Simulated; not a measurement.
# Collinear magnetic orders of CrN in P4/nmm, not its usual structure, part 2 of 2

Does CrN in P4/nmm, not its usual structure prefer parallel or opposed moments?

Plane-wave spin-polarised DFT; first run at PBEsol; each input names its own settings.

So far, largest site moment (μB): step 2 (run 1 (ferro ++++)) 1.88; step 3 (start 2: antiferro +−+−) 1.91.

## Step 4: Start 3: antiferro +−−+

Level of this step: PBEsol; plane-wave spin-polarised DFT, collinear, default PAW files, self-consistent single point.

A self-consistent run from these starting moments shows which magnetic state they lead to.

Input file input.yaml:

```yaml
crystal:
  lattice:
    - [2.9323028812, 0.0, 0.0]
    - [0.0, 2.9323028812, 0.0]
    - [0.0, 0.0, 8.2693060001]
  atoms:
    - { symbol: Cr, position: [0.0, 0.5, 0.8650885], spin: 3.0 }
    - { symbol: Cr, position: [0.5, 0.0, 0.1349115], spin: -3.0 }
    - { symbol: Cr, position: [0.0, 0.5, 0.3650315], spin: -3.0 }
    - { symbol: Cr, position: [0.5, 0.0, 0.6349685], spin: 3.0 }
    - { symbol: "N", position: [0.5, 0.0, 0.8824915] }
    - { symbol: "N", position: [0.0, 0.5, 0.1175085] }
    - { symbol: "N", position: [0.5, 0.0, 0.3825135] }
    - { symbol: "N", position: [0.0, 0.5, 0.6174865] }
magnetization:
  spin_polarized: true
kpoints:
  mp_grid: { grid: [8, 8, 4] }
hamiltonian:
  xc: pbesol
scf:
  occupations: { method: fermi_dirac, width: 0.1 }
  lower_state_search: "off"
checkpoint:
  write: ground.run
  compress: false
  write_wavefunctions: false
  write_every: 100000
```

The run is started by

```sh
> dft run input.yaml --threads 4 --pin off --max-ram 8192MiB --backend cpu --events-out ev --progress --plain --runs-dir out
```

Numbers of over 12 decimals in the logs are rounded to 6 here.

The program printed:

```text
[...]
Crystal: 8 atoms, lattice volume = 71.103 Å³
Basis set: ecut = 420 eV, 1359 PW (Γ)
Bands: 53, of which v1, the nominal top of the filled ones, is band 38 counted from 1 (37 counted from 0)
Symmetry: 8 space group operations
[...]
k-points: 45 of 256 (time reversal used)
[...]
Starting moments: Σ|m| = 12 μB on 4 of 8 sites
[...]
Per-site moments (μB) at R_I (Å): [(1.882413, 0.844592), (-1.882415, 0.844592), (-1.881991, 0.844323), (1.881989, 0.844323), (-0.022607, 0.844323), (0.022606, 0.844323), (0.022615, 0.844592), (-0.022614, 0.844592)]
Free energy (F): -14914.185073 eV
[...]
Internal energy: -14913.939014 eV  (E = F + TS)
E sigma→0 (E₀):  -14914.062044 eV
Entropy (-TS):   -0.246060 eV (-30.757 meV/atom)
Fermi energy:    17.181945 eV
[...]
[key lines of the parts left out:]
SCF converged after 17 iterations
Magnetization: -0.0000 μB (38.0000 up, 38.0000 down)
```

Elapsed: 12 s, on 4 threads of Arm Neoverse V1, shared host; peak memory 0.5 GiB; 45 s of CPU time.

Site moment by atom:

| atom | site moment (μB) |
| --- | --- |
| Cr1 | 1.88 |
| Cr2 | -1.88 |
| Cr3 | -1.88 |
| Cr4 | 1.88 |
| N5 | -0.02 |
| N6 | 0.02 |
| N7 | 0.02 |
| N8 | -0.02 |

The run ends antiferromagnetic, with moments up to 1.88 μB, 8.90 meV an atom above the first run in free energy.

## Step 5: Order 4, typed as antiferro q=(0,0,1/2) +−+−+−−+

Wavevectors q are in fractions of the reciprocal vectors of the first cell as typed.

This order needs a doubled cell of 16 atoms.

Input file input.yaml:

```yaml
crystal:
  lattice:
    - [2.9323028812, 0.0, 0.0]
    - [0.0, 2.9323028812, 0.0]
    - [0.0, 0.0, 16.5386120002]
  atoms:
    - { symbol: Cr, position: [0.0, 0.5, 0.43254425], spin: 3.0 }
    - { symbol: Cr, position: [0.0, 0.5, 0.93254425], spin: -3.0 }
    - { symbol: Cr, position: [0.5, 0.0, 0.06745575], spin: 3.0 }
    - { symbol: Cr, position: [0.5, 0.0, 0.56745575], spin: -3.0 }
    - { symbol: Cr, position: [0.0, 0.5, 0.18251575], spin: 3.0 }
    - { symbol: Cr, position: [0.0, 0.5, 0.68251575], spin: -3.0 }
    - { symbol: Cr, position: [0.5, 0.0, 0.31748425], spin: -3.0 }
    - { symbol: Cr, position: [0.5, 0.0, 0.81748425], spin: 3.0 }
    - { symbol: "N", position: [0.5, 0.0, 0.44124575] }
    - { symbol: "N", position: [0.5, 0.0, 0.94124575] }
    - { symbol: "N", position: [0.0, 0.5, 0.05875425] }
    - { symbol: "N", position: [0.0, 0.5, 0.55875425] }
    - { symbol: "N", position: [0.5, 0.0, 0.19125675] }
    - { symbol: "N", position: [0.5, 0.0, 0.69125675] }
    - { symbol: "N", position: [0.0, 0.5, 0.30874325] }
    - { symbol: "N", position: [0.0, 0.5, 0.80874325] }
magnetization:
  spin_polarized: true
kpoints:
  mp_grid: { grid: [8, 8, 2] }
hamiltonian:
  xc: pbesol
scf:
  occupations: { method: fermi_dirac, width: 0.1 }
  lower_state_search: "off"
checkpoint:
  write: ground.run
  compress: false
  write_wavefunctions: false
  write_every: 100000
```

The program printed:

```text
[...]
Crystal: 16 atoms, lattice volume = 142.206 Å³
Basis set: ecut = 420 eV, 2723 PW (Γ)
Bands: 106, of which v1, the nominal top of the filled ones, is band 76 counted from 1 (75 counted from 0)
Symmetry: 8 space group operations
[...]
k-points: 30 of 128
[...]
Starting moments: Σ|m| = 24 μB on 8 of 16 sites
[...]
Free energy (F): -29829.053708 eV
[...]
Internal energy: -29828.660950 eV  (E = F + TS)
E sigma→0 (E₀):  -29828.857329 eV
Entropy (-TS):   -0.392758 eV (-24.547 meV/atom)
Fermi energy:    17.082540 eV
[...]
[key lines of the parts left out:]
SCF converged after 19 iterations
Magnetization: 0.0000 μB (76.0000 up, 76.0000 down)
```

Run time: 21 s. Hardware: 4 threads; peak memory 0.92 GiB; 83 s of CPU time.

The run ends antiferromagnetic, with moments up to 1.93 μB, 33.8 meV an atom below the first run in free energy.

## Step 6: Ranking

Lowest of the starts tried; no proof of the ground state. Ranking, by row:

| typed order | final state | order kept | energy over the lowest (meV an atom) | energy (meV a magnetic atom) | largest moment (μB) | net moment (μB a cell) | atoms |
| --- | --- | --- | --- | --- | --- | --- | --- |
| antiferro +-+- | antiferromagnetic | yes | 0 | 0 | 1.908 | 0 | 8 |
| antiferro q=(0,0,1/2) +-+-+--+ | antiferromagnetic | yes | 39.26 | 78.53 | 1.928 | 0 | 16 |
| ferro ++++ | ferromagnetic | yes | 73.09 | 146.2 | 1.876 | 8.67 | 8 |
| antiferro +--+ | antiferromagnetic | yes | 81.98 | 164 | 1.882 | 0 | 8 |

## Step 7: Check by the couplings

Couplings from a run on the lowest state (constrained moments), the nearest shells, then any above a tenth of the largest J:

| pair | distance (Å) | mean J (meV) | range within the shell (meV) |
| --- | --- | --- | --- |
| Cr–Cr | 2.81 | -15.8 | 0 |
| Cr–Cr | 2.93 | -16.7 | 0.040 |
| Cr–Cr | 3.05 | -0.116 | 0.0099 |
| Cr–Cr | 4.13 | 0.0318 | 0 |
| Cr–Cr | 4.15 | 7.81 | 0.0091 |
| Cr–Cr | 5.01 | 0.778 | 0 |
| Cr–Cr | 5.07 | 0.831 | 0 |
| Cr–Cr | 5.15 | 0.834 | 0 |

With E = −Σ J e·e over ordered pairs, summed pair by pair out to 7.61 Å, the orders cost (meV a magnetic atom):

| typed order | self-consistent | from the couplings |
| --- | --- | --- |
| antiferro +-+- | 0.0 | 0.0 |
| antiferro q=(0,0,1/2) +-+-+--+ | 78.5 | 55.6 |
| ferro ++++ | 146.2 | 96.0 |
| antiferro +--+ | 164.0 | 117.7 |

## Step 8: Outcome

| Property | Result |
| --- | --- |
| lowest state found | antiferromagnetic (typed antiferro +−+−) |
| largest site moment in that state | 1.91 μB |
| net moment a cell in that state | 0 μB |
| next state | antiferromagnetic, 78.5 meV a magnetic atom higher |

Of the runs that finished, the antiferromagnetic state from the start «antiferro +−+−» lies lowest, with moments up to 1.91 μB, 79 meV a magnetic atom below the next, another antiferromagnetic state. The moments on Cr change by no more than 3 % between the orders, so they keep their size. A coupling run on the lowest state with moments reads a negative rotation (-322 meV a cell at q = (-0.50, -0.50, 0.00) of its cell, a point of a coarse mesh), so another order, collinear or not, may lie lower; for orders in the ranking the self-consistent energies outweigh this reading. The couplings rank the orders as the self-consistent runs do; the largest miss is 50.2 meV, on an order at 146 meV.

Caveats: Only free energies at a smearing of 0.1 eV are compared; with states at the Fermi level the differences shift at zero width. Only 4 distinct end states were reached, which is no proof of the ground state: further patterns and wavevectors are not in the ranking. The cell is a computed entry of a database, at its computed volume; whether it is the phase that this substance takes at low temperature was not checked, so the results belong to this structure alone. The program's own search for lower states was off in the run that this rests on.

[Logs and program files are shortened in this print: banners, set-up blocks, solver, clock and traceback lines can be left out without a mark of their own.]

[Logs are printed without paths, hosts, clocks, repeated set-up lines and the standing remarks that a program may print on its own settings, such as how far it seeks lower states.]

[Hosts, paths, dates, database ids (printed as entryN), source tags and the programs' standing remarks are cut or masked in the printed files.]

[Where a cell is said to come from a database of computed structures, the database is the Materials Project.]
